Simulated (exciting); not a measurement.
Two BSE runs for the I L₃ edge of AgI, space group I-4m2. Run A: exciting, all-electron LAPW+lo, LDA, exchange and screened direct term (singlet BSE), 3×3×4 shifted k points, 26 conduction bands, |G+q| up to 3 bohr⁻¹ (2 in the exchange term), full RPA screening with nempty = 52, Lorentzian half width 1.54 eV. Run B differs in one setting: k mesh, kernel cutoff, basis, band set, screening or width.

Energy from the Kohn–Sham onset, core level to the lowest empty state found on the meshes used; one zero for both, scaled to A's maximum:

```csv
E (eV),A,B
-11.0,0.02,0.07
-10.5,0.02,0.07
-10.0,0.03,0.07
-9.5,0.03,0.08
-9.0,0.03,0.08
-8.5,0.03,0.09
-8.0,0.03,0.09
-7.5,0.04,0.10
-7.0,0.04,0.11
-6.5,0.04,0.11
-6.0,0.05,0.12
-5.5,0.05,0.13
-5.0,0.06,0.14
-4.5,0.06,0.15
-4.0,0.07,0.16
-3.5,0.08,0.18
-3.0,0.09,0.19
-2.5,0.10,0.21
-2.0,0.12,0.23
-1.5,0.14,0.25
-1.0,0.17,0.27
-0.5,0.20,0.29
0.0,0.25,0.32
0.5,0.31,0.35
1.0,0.37,0.37
1.5,0.43,0.40
2.0,0.49,0.43
2.5,0.55,0.46
3.0,0.60,0.49
3.5,0.66,0.51
4.0,0.70,0.54
4.5,0.72,0.56
5.0,0.73,0.59
5.5,0.73,0.61
6.0,0.75,0.63
6.5,0.79,0.65
7.0,0.84,0.67
7.5,0.89,0.68
8.0,0.95,0.70
8.5,0.98,0.71
9.0,1.00,0.72
9.5,1.00,0.73
10.0,1.00,0.73
10.5,0.99,0.73
11.0,0.99,0.73
11.5,0.98,0.73
12.0,0.96,0.73
12.5,0.92,0.72
13.0,0.87,0.71
13.5,0.82,0.70
14.0,0.78,0.69
14.5,0.75,0.68
15.0,0.74,0.67
15.5,0.73,0.66
16.0,0.74,0.66
16.5,0.76,0.65
17.0,0.78,0.64
17.5,0.78,0.63
18.0,0.76,0.62
18.5,0.74,0.61
19.0,0.73,0.60
19.5,0.73,0.59
20.0,0.73,0.58
20.5,0.74,0.56
21.0,0.75,0.54
```

**Question.** Which is the likeliest?

The half width (eV) from 1.54 to 4.62. Against run A the r.m.s. difference is 23 %. The highest maximum lies at 10.6 eV (0.73), against 9.1 eV (1.00). Only the width of each line changes; the area stays. A table step wider than the lines misses their tops. Other settings could leave a like mark; this is the change that was made.

Wall times in the study that this comes from, which may hold more runs than are used here (exciting, LDA, LAPW, AgI, 2 atoms), on shared hosts:

| run | k-mesh | empty bands | hardware | runs | wall time |
| --- | --- | --- | --- | --- | --- |
| SCF | 4×4×4 | – | 4 MPI ranks of Intel Xeon at 2.70GHz | 2 | 21 to 22 s each |
| core-level BSE | 3×3×4 | 26 | 4 MPI ranks of Intel Xeon at 2.70GHz | 1 | 10 min |
| core-level BSE, from stored matrix elements | 3×3×4 | 26 | 4 threads of Intel Xeon at 2.70GHz | 1 | 51 s |

Each time is that of one step. Some steps read the files of earlier runs, which need not all be listed here.

[Banner, clock and machine lines of the logs are left out without a mark of their own.]

[Logs are printed without paths, hosts, clocks, repeated set-up lines and the standing remarks that a program may print on its own settings, such as how far it seeks lower states.]

[Hosts, paths, dates, database ids (printed as entryN), source tags and the programs' standing remarks are cut or masked in the printed files.]
